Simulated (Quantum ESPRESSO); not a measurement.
## Collinear magnetic orders of Li2CuO2 with Quantum ESPRESSO

A self-consistent run ends on one state, which hangs on the start. Several orders of Li2CuO2 are started in Quantum ESPRESSO and their energies compared.

Method: PBEsol; plane waves with GBRV 1.5 PBEsol potentials, no spin-orbit coupling, in Quantum ESPRESSO 7.5.

**What experiment says.**

For Li2CuO2, orthorhombic Immm (floating-zone single crystal, 2 K), “Oxygen Moment Formation and Canting in Li2CuO2” (2003, arxiv:cond-mat/0308209) gives, by single-crystal neutron diffraction: moment (ordered moment per Cu site, collinear a-axis model with aspherical Cu …) 0.963 ± 0.014 μB [model-dependent refinement with high chi2 (11.1); Cu moment ranges 0.91-0.96 muB between …].

**1. Starting point**

Symmetry: Immm, No. 71, orthorhombic system. The conventional cell has a = 2.860 Å, b = 3.654 Å, c = 9.377 Å, α = 90.00°, β = 90.00°, γ = 90.00°. Nearest to Li lie 4 O at 1.94 to 1.97 Å. Nearest to Cu lie 4 O at 1.96 Å. Nearest to O lie 4 Li at 1.94 to 1.97 Å and 2 Cu at 1.96 Å. Farther neighbours and most contacts between anions are not listed.

The cell comes from the Crystallography Open Database.

**2. Start 1: ferro +**

The signs are those of the starting moments on the seeded atoms, the atoms that are given a moment.

pw.in

```
&CONTROL
  calculation = 'scf'
  prefix = 'pwscf'
  outdir = './tmp'
  pseudo_dir = './pseudo'
  disk_io = 'nowf'
/
&SYSTEM
  ibrav = 0
  celldm(1) = 8
  nat = 5
  ntyp = 3
  ecutwfc = 40
  ecutrho = 280
  nbnd = 28
  occupations = 'smearing'
  smearing = 'fd'
  degauss = 0.00367493
  nspin = 2
  starting_magnetization(1) = 0
  starting_magnetization(2) = 0.0526
  starting_magnetization(3) = 0
/
&ELECTRONS
  conv_thr = 1d-08
  electron_maxstep = 150
  mixing_beta = 0.3
/
ATOMIC_SPECIES
Li      6.9400 li_pbesol_v1.4.uspp.F.UPF
Cu     63.5460 cu_pbesol_v1.2.uspp.F.UPF
O      15.9990 o_pbesol_v1.2.uspp.F.UPF
CELL_PARAMETERS alat
  -0.3378145285111    0.4316217144163    1.1075448600666
   0.3378145285111   -0.4316217144163    1.1075448600666
   0.3378145285111    0.4316217144163   -1.1075448600666
ATOMIC_POSITIONS crystal
Li      0.7869000000    0.2869000000    0.5000000000
Li      0.2131000000    0.7131000000    0.5000000000
Cu      0.5000000000    0.0000000000    0.5000000000
O       0.3577000000    0.3577000000    0.0000000000
O       0.6423000000    0.6423000000    0.0000000000
K_POINTS automatic
8 8 8 0 0 0
```

The run is started by

```sh
$ OMP_NUM_THREADS=1 mpirun -n 4 pw.x -nk 4 -in pw.in > pw.out
```

Output:

```text
Program PWSCF v.7.5 starts

     Message from routine setup:
     using ibrav=0 with symmetry is DISCOURAGED, use correct ibrav instead

     K-points division:     npool     =       4
     Subspace diagonalization in iterative solution of the eigenvalue problem:

     G-vector sticks info
     --------------------
     sticks:   dense  smooth     PW     G-vecs:    dense   smooth      PW
     Sum        1741     983    377                26175    11265    2693

     Using Slab Decomposition

     bravais-lattice index     =            0
     lattice parameter (alat)  =       8.0000  a.u.
     unit-cell volume          =     330.7295 (a.u.)^3
     number of atoms/cell      =            5
     number of atomic types    =            3
     number of electrons       =        37.00
     number of Kohn-Sham states=           28
     kinetic-energy cutoff     =      40.0000  Ry
     charge density cutoff     =     280.0000  Ry
     scf convergence threshold =      1.0E-08
     mixing beta               =       0.3000
     number of iterations used =            8  plain     mixing
     Exchange-correlation= SLA  PW   PSX  PSC
                           (   1   4  10   8   0   0   0)

     celldm(1)=   8.000000  celldm(2)=   0.000000  celldm(3)=   0.000000
     celldm(4)=   0.000000  celldm(5)=   0.000000  celldm(6)=   0.000000

     crystal axes: (cart. coord. in units of alat)
               a(1) = (  -0.337815   0.431622   1.107545 )
               a(2) = (   0.337815  -0.431622   1.107545 )
               a(3) = (   0.337815   0.431622  -1.107545 )

     reciprocal axes: (cart. coord. in units 2 pi/alat)
               b(1) = ( -0.000000  1.158422  0.451449 )
               b(2) = (  1.480102 -0.000000  0.451449 )
               b(3) = (  1.480102  1.158422  0.000000 )

     PseudoPot. # 1 for Li read from file:
     li_pbesol_v1.4.uspp.F.UPF
     Pseudo is Ultrasoft, Zval =  3.0
     Generated by new atomic code, or converted to UPF format
     Using radial grid of  751 points,  5 beta functions with:
                l(1) =   0
                l(2) =   0
                l(3) =   0
                l(4) =   1
                l(5) =   1
     Q(r) pseudized with 10 coefficients,  rinner =    1.150   1.150   1.150

     PseudoPot. # 2 for Cu read from file:
     cu_pbesol_v1.2.uspp.F.UPF
     Pseudo is Ultrasoft + core correction, Zval = 19.0
     Generated by new atomic code, or converted to UPF format
     Using radial grid of  867 points,  6 beta functions with:
                l(1) =   0
                l(2) =   0
                l(3) =   1
                l(4) =   1
                l(5) =   2
                l(6) =   2
     Q(r) pseudized with  8 coefficients,  rinner =    1.150   1.150   1.150
                                                       1.150   1.150

     PseudoPot. # 3 for O  read from file:
     o_pbesol_v1.2.uspp.F.UPF
     Pseudo is Ultrasoft + core correction, Zval =  6.0
     Generated by new atomic code, or converted to UPF format
     Using radial grid of  737 points,  5 beta functions with:
                l(1) =   0
                l(2) =   0
                l(3) =   1
                l(4) =   1
                l(5) =   2
     Q(r) pseudized with  8 coefficients,  rinner =    0.900   0.900   0.900
                                                       0.900   0.900

     atomic species   valence    mass     pseudopotential
     Li                3.00     6.94000     Li( 1.00)
     Cu               19.00    63.54600     Cu( 1.00)
     O                 6.00    15.99900     O ( 1.00)

     Starting magnetic structure
     atomic species   magnetization
     Li              0.000
     Cu              0.053
     O               0.000

      8 Sym. Ops., with inversion, found

   Cartesian axes

     site n.     atom                  positions (alat units)
         1        Li     tau(   1) = (  -0.0000000   0.4316217   0.6355092  )
         2        Li     tau(   2) = (   0.3378145   0.0000000   0.4720356  )
         3        Cu     tau(   3) = (   0.0000000   0.4316217   0.0000000  )
         4        O      tau(   4) = (  -0.0000000  -0.0000000   0.7923376  )
         5        O      tau(   5) = (  -0.0000000  -0.0000000   1.4227521  )

     number of k points=    95  Fermi-Dirac smearing, width (Ry)=  0.0037
                       cart. coord. in units 2pi/alat
        k(    1) = (   0.0000000   0.0000000   0.0000000), wk =   0.0019531
        k(    2) = (   0.1850128   0.1448027   0.0000000), wk =   0.0078125
        k(    3) = (   0.3700255   0.2896054   0.0000000), wk =   0.0078125
        k(    4) = (   0.5550383   0.4344082   0.0000000), wk =   0.0078125
        k(    5) = (  -0.7400511  -0.5792109   0.0000000), wk =   0.0039062
        [... 90 further k-points ...]

     Dense  grid:    26175 G-vectors     FFT dimensions: (  54,  54,  54)

     Smooth grid:    11265 G-vectors     FFT dimensions: (  40,  40,  40)

     Check: negative core charge=   -0.000003
     Generating pointlists ...
     new r_m :   0.1894 (alat units)  1.5155 (a.u.) for type    1
     new r_m :   0.1906 (alat units)  1.5247 (a.u.) for type    2
     new r_m :   0.1894 (alat units)  1.5155 (a.u.) for type    3

     Initial potential from superposition of free atoms

     starting charge      35.0984, renormalised to      37.0000
     Starting wfcs are   31 randomized atomic wfcs

     Self-consistent Calculation

     iteration #  1     ecut=    40.00 Ry     beta= 0.30
     Davidson diagonalization with overlap
     ethr =  1.00E-02,  avg # of iterations =  4.2

     total energy              =    -486.29753103 Ry
     estimated scf accuracy    <      26.24464187 Ry

     total magnetization       =     1.27 Bohr mag/cell
     absolute magnetization    =     1.35 Bohr mag/cell

     iteration #  2     ecut=    40.00 Ry     beta= 0.30
     Davidson diagonalization with overlap
     ethr =  1.00E-02,  avg # of iterations =  3.0

     total energy              =    -496.98237020 Ry
     estimated scf accuracy    <      13.02585588 Ry

     total magnetization       =     0.06 Bohr mag/cell
     absolute magnetization    =     0.08 Bohr mag/cell

     iteration #  3     ecut=    40.00 Ry     beta= 0.30
     Davidson diagonalization with overlap
     ethr =  1.00E-02,  avg # of iterations =  2.0

     total energy              =    -497.01685910 Ry
     estimated scf accuracy    <       3.27707354 Ry

     total magnetization       =     0.15 Bohr mag/cell
     absolute magnetization    =     0.16 Bohr mag/cell

     [... further iterations left out ...]

     iteration # 16     ecut=    40.00 Ry     beta= 0.30
     Davidson diagonalization with overlap
     ethr =  6.00E-09,  avg # of iterations =  2.0

     total energy              =    -496.92491799 Ry
     estimated scf accuracy    <       0.00000265 Ry

     total magnetization       =     0.93 Bohr mag/cell
     absolute magnetization    =     1.04 Bohr mag/cell

     iteration # 17     ecut=    40.00 Ry     beta= 0.30
     Davidson diagonalization with overlap
     ethr =  6.00E-09,  avg # of iterations =  1.9

     total energy              =    -496.92491814 Ry
     estimated scf accuracy    <       0.00000031 Ry

     total magnetization       =     0.93 Bohr mag/cell
     absolute magnetization    =     1.04 Bohr mag/cell

     iteration # 18     ecut=    40.00 Ry     beta= 0.30
     Davidson diagonalization with overlap
     ethr =  8.27E-10,  avg # of iterations =  2.5

     total energy              =    -496.92491823 Ry
     estimated scf accuracy    <       0.00000003 Ry

     total magnetization       =     0.93 Bohr mag/cell
     absolute magnetization    =     1.04 Bohr mag/cell

     iteration # 19     ecut=    40.00 Ry     beta= 0.30
     Davidson diagonalization with overlap
     ethr =  7.91E-11,  avg # of iterations =  1.7

     Magnetic moment per site  (integrated on atomic sphere of radius R)
     atom   1 (R=0.189)  charge=  2.1721  magn=  0.0048
     atom   2 (R=0.189)  charge=  2.1721  magn=  0.0048
     atom   3 (R=0.191)  charge= 16.4281  magn=  0.5474
     atom   4 (R=0.189)  charge=  5.3372  magn=  0.1812
     atom   5 (R=0.189)  charge=  5.3372  magn=  0.1812

     End of self-consistent calculation

     Number of k-points >= 100: set verbosity='high' to print the bands.

     the Fermi energy is     6.9308 ev

!    total energy              =    -496.92491823 Ry
     estimated scf accuracy    <          7.8E-09 Ry
     smearing contrib. (-TS)   =      -0.00038700 Ry
     internal energy E=F+TS    =    -496.92453123 Ry

     The total energy is F=E-TS. E is the sum of the following terms:
     one-electron contribution =    -426.71549511 Ry
     hartree contribution      =     225.79533088 Ry
     xc contribution           =     -59.56369797 Ry
     ewald contribution        =    -236.44066904 Ry

     total magnetization       =     0.93 Bohr mag/cell
     absolute magnetization    =     1.04 Bohr mag/cell

     convergence has been achieved in  19 iterations

=------------------------------------------------------------------------------=
   JOB DONE.
=------------------------------------------------------------------------------=
```

It took 72 s on 4 MPI ranks of Intel Xeon Platinum 8488C (Sapphire Rapids), shared host; peak memory 0.56 GiB.

Spin moment in the atom's sphere by atom:

```csv
atom,spin moment in the atom's sphere (μB)
Li1,0.005
Li2,0.005
Cu3,0.547
O4,0.181
O5,0.181
```

Numbers from this step:

```
smearing term TS       : 0.005265 eV
magnetization          : 0.932 μB
absolute magnetization : 1.04 μB
final state            : ferromagnetic
```

**3. Run 2, typed as antiferro q=(1/2,1/2,1/2) +−**

The cell is doubled to 10 atoms to hold this order. The wavevector q is in fractions of the reciprocal vectors of the crystal's primitive cell, as the cells of these inputs are built from it; moments change sign between cells as cos(2π q·R).

pw.in

```
&CONTROL
  calculation = 'scf'
  prefix = 'pwscf'
  outdir = './tmp'
  pseudo_dir = './pseudo'
  disk_io = 'nowf'
/
&SYSTEM
  ibrav = 0
  celldm(1) = 8
  nat = 10
  ntyp = 4
  ecutwfc = 40
  ecutrho = 280
  nbnd = 50
  occupations = 'smearing'
  smearing = 'fd'
  degauss = 0.00367493
  nspin = 2
  starting_magnetization(1) = 0
  starting_magnetization(2) = 0.0526
  starting_magnetization(3) = -0.0526
  starting_magnetization(4) = 0
/
&ELECTRONS
  conv_thr = 2d-08
  electron_maxstep = 150
  mixing_beta = 0.3
/
ATOMIC_SPECIES
Li      6.9400 li_pbesol_v1.4.uspp.F.UPF
Cu1    63.5460 cu_pbesol_v1.2.uspp.F.UPF
Cu2    63.5460 cu_pbesol_v1.2.uspp.F.UPF
O      15.9990 o_pbesol_v1.2.uspp.F.UPF
CELL_PARAMETERS alat
  -0.6756290570221    0.8632434288326    2.2150897201332
   0.0000000000000    0.0000000000000    2.2150897201332
   0.0000000000000    0.8632434288326    0.0000000000000
ATOMIC_POSITIONS crystal
Li      0.0000000000    0.2869000000    0.5000000000
Li      0.5000000000    0.2869000000    0.5000000000
Li      0.5000000000    0.7131000000    0.5000000000
Li      0.0000000000    0.7131000000    0.5000000000
Cu1     0.0000000000    0.0000000000    0.5000000000
Cu2     0.5000000000    0.0000000000    0.5000000000
O       0.0000000000    0.3577000000    0.0000000000
O       0.5000000000    0.3577000000    0.0000000000
O       0.0000000000    0.6423000000    0.0000000000
O       0.5000000000    0.6423000000    0.0000000000
K_POINTS automatic
4 8 8 0 0 0
```

Output:

```text
[banner, memory and clock lines left out]
Program PWSCF v.7.5 starts

     Message from routine setup:
     using ibrav=0 with symmetry is DISCOURAGED, use correct ibrav instead

     bravais-lattice index     =            0
     lattice parameter (alat)  =       8.0000  a.u.
     unit-cell volume          =     661.4589 (a.u.)^3
     number of atoms/cell      =           10
     number of atomic types    =            4
     number of electrons       =        74.00
     number of Kohn-Sham states=           50
     kinetic-energy cutoff     =      40.0000  Ry
     charge density cutoff     =     280.0000  Ry
     scf convergence threshold =      2.0E-08
     mixing beta               =       0.3000
     number of iterations used =            8  plain     mixing
     Exchange-correlation= SLA  PW   PSX  PSC
                           (   1   4  10   8   0   0   0)

     celldm(1)=   8.000000  celldm(2)=   0.000000  celldm(3)=   0.000000
     celldm(4)=   0.000000  celldm(5)=   0.000000  celldm(6)=   0.000000

     crystal axes: (cart. coord. in units of alat)
               a(1) = (  -0.675629   0.863243   2.215090 )
               a(2) = (   0.000000   0.000000   2.215090 )
               a(3) = (   0.000000   0.863243   0.000000 )

     reciprocal axes: (cart. coord. in units 2 pi/alat)
               b(1) = ( -1.480102  0.000000  0.000000 )
               b(2) = (  1.480102 -0.000000  0.451449 )
               b(3) = (  1.480102  1.158422 -0.000000 )

     PseudoPot. # 1 for Li read from file:
     li_pbesol_v1.4.uspp.F.UPF
     Pseudo is Ultrasoft, Zval =  3.0

     PseudoPot. # 2 for Cu read from file:
     cu_pbesol_v1.2.uspp.F.UPF
     Pseudo is Ultrasoft + core correction, Zval = 19.0

     PseudoPot. # 3 for Cu read from file:
     cu_pbesol_v1.2.uspp.F.UPF
     Pseudo is Ultrasoft + core correction, Zval = 19.0

     PseudoPot. # 4 for O  read from file:
     o_pbesol_v1.2.uspp.F.UPF
     Pseudo is Ultrasoft + core correction, Zval =  6.0

     atomic species   valence    mass     pseudopotential
     Li                3.00     6.94000     Li( 1.00)
     Cu1              19.00    63.54600     Cu( 1.00)
     Cu2              19.00    63.54600     Cu( 1.00)
     O                 6.00    15.99900     O ( 1.00)

     Starting magnetic structure
     atomic species   magnetization
     Li              0.000
     Cu1             0.053
     Cu2            -0.053
     O               0.000

      8 Sym. Ops., with inversion, found

   Cartesian axes

     site n.     atom                  positions (alat units)
         1        Li     tau(   1) = (   0.0000000   0.4316217   0.6355092  )
         2        Li     tau(   2) = (  -0.3378145   0.8632434   1.7430541  )
         3        Li     tau(   3) = (  -0.3378145   0.8632434   2.6871253  )
         4        Li     tau(   4) = (   0.0000000   0.4316217   1.5795805  )
         5        Cu1    tau(   5) = (   0.0000000   0.4316217   0.0000000  )
         6        Cu2    tau(   6) = (  -0.3378145   0.8632434   1.1075449  )
         7        O      tau(   7) = (   0.0000000   0.0000000   0.7923376  )
         8        O      tau(   8) = (  -0.3378145   0.4316217   1.8998825  )
         9        O      tau(   9) = (   0.0000000   0.0000000   1.4227521  )
        10        O      tau(  10) = (  -0.3378145   0.4316217   2.5302970  )

     number of k points=    63  Fermi-Dirac smearing, width (Ry)=  0.0037
                       cart. coord. in units 2pi/alat
        k(    1) = (   0.0000000   0.0000000   0.0000000), wk =   0.0039062
        k(    2) = (   0.1850128   0.1448027   0.0000000), wk =   0.0156250
        k(    3) = (   0.3700255   0.2896054   0.0000000), wk =   0.0156250
        k(    4) = (   0.5550383   0.4344082   0.0000000), wk =   0.0156250
        k(    5) = (  -0.7400511  -0.5792109   0.0000000), wk =   0.0039062
        [... 58 further k-points ...]

     Dense  grid:    52435 G-vectors     FFT dimensions: ( 108,  96,  40)

     Smooth grid:    22569 G-vectors     FFT dimensions: (  80,  72,  27)

     Check: negative core charge=   -0.000003
     Generating pointlists ...
     new r_m :   0.1894 (alat units)  1.5155 (a.u.) for type    1
     new r_m :   0.1906 (alat units)  1.5247 (a.u.) for type    2
     new r_m :   0.1906 (alat units)  1.5247 (a.u.) for type    3
     new r_m :   0.1894 (alat units)  1.5155 (a.u.) for type    4

     Initial potential from superposition of free atoms

     starting charge      70.1968, renormalised to      74.0000
     Starting wfcs are   62 randomized atomic wfcs

     Self-consistent Calculation

     iteration #  1     ecut=    40.00 Ry     beta= 0.30
     Davidson diagonalization with overlap
     ethr =  1.00E-02,  avg # of iterations =  4.0

     total energy              =    -972.60273137 Ry
     estimated scf accuracy    <      52.47545853 Ry

     total magnetization       =    -0.00 Bohr mag/cell
     absolute magnetization    =     2.58 Bohr mag/cell

     iteration #  2     ecut=    40.00 Ry     beta= 0.30
     Davidson diagonalization with overlap
     ethr =  1.00E-02,  avg # of iterations =  3.1

     total energy              =    -994.00210832 Ry
     estimated scf accuracy    <      25.85182347 Ry

     total magnetization       =    -0.00 Bohr mag/cell
     absolute magnetization    =     0.13 Bohr mag/cell

     [... further iterations left out ...]

     iteration # 18     ecut=    40.00 Ry     beta= 0.30
     Davidson diagonalization with overlap
     ethr =  9.15E-10,  avg # of iterations =  2.2

     total energy              =    -993.85096501 Ry
     estimated scf accuracy    <       0.00000004 Ry

     total magnetization       =    -0.00 Bohr mag/cell
     absolute magnetization    =     2.11 Bohr mag/cell

     iteration # 19     ecut=    40.00 Ry     beta= 0.30
     Davidson diagonalization with overlap
     ethr =  5.23E-11,  avg # of iterations =  3.1

     Magnetic moment per site  (integrated on atomic sphere of radius R)
     atom   1 (R=0.189)  charge=  2.1719  magn=  0.0058
     atom   2 (R=0.189)  charge=  2.1719  magn= -0.0058
     atom   3 (R=0.189)  charge=  2.1719  magn= -0.0058
     atom   4 (R=0.189)  charge=  2.1719  magn=  0.0058
     atom   5 (R=0.191)  charge= 16.4278  magn=  0.5590
     atom   6 (R=0.191)  charge= 16.4278  magn= -0.5590
     atom   7 (R=0.189)  charge=  5.3375  magn= -0.1795
     atom   8 (R=0.189)  charge=  5.3374  magn=  0.1795
     atom   9 (R=0.189)  charge=  5.3375  magn= -0.1795
     atom  10 (R=0.189)  charge=  5.3374  magn=  0.1795

     End of self-consistent calculation

     Number of k-points >= 100: set verbosity='high' to print the bands.

     the Fermi energy is     6.9871 ev

!    total energy              =    -993.85096503 Ry
     estimated scf accuracy    <       0.00000001 Ry
     smearing contrib. (-TS)   =      -0.00030986 Ry
     internal energy E=F+TS    =    -993.85065518 Ry

     The total energy is F=E-TS. E is the sum of the following terms:
     one-electron contribution =    -853.41196782 Ry
     hartree contribution      =     451.57099640 Ry
     xc contribution           =    -119.12834568 Ry
     ewald contribution        =    -472.88133808 Ry

     total magnetization       =    -0.00 Bohr mag/cell
     absolute magnetization    =     2.11 Bohr mag/cell

     convergence has been achieved in  19 iterations
```

Wall time 3.9 min (4 MPI ranks); peak memory 1.1 GiB; 15 min of CPU time.

Spin moment in the atom's sphere by atom:

```csv
atom,spin moment in the atom's sphere (μB)
Li1,0.006
Li2,-0.006
Li3,-0.006
Li4,0.006
Cu5,0.559
Cu6,-0.559
O7,-0.179
O8,0.179
O9,-0.179
O10,0.179
```

Read from the output:

```
smearing term TS       : 0.004216 eV
magnetization          : 0 μB
absolute magnetization : 2.111 μB
final state            : antiferromagnetic
```

(Continued in part 2 of 2.)

[Logs and program files are shortened in this print: banners, set-up blocks, solver, clock and traceback lines can be left out without a mark of their own.]

[Logs are printed without paths, hosts, clocks, repeated set-up lines and the standing remarks that a program may print on its own settings, such as how far it seeks lower states.]

[Hosts, paths, dates, database ids (printed as entryN), source tags and the programs' standing remarks are cut or masked in the printed files.]

[Where a cell is said to come from a database of computed structures, the database is the Materials Project.]
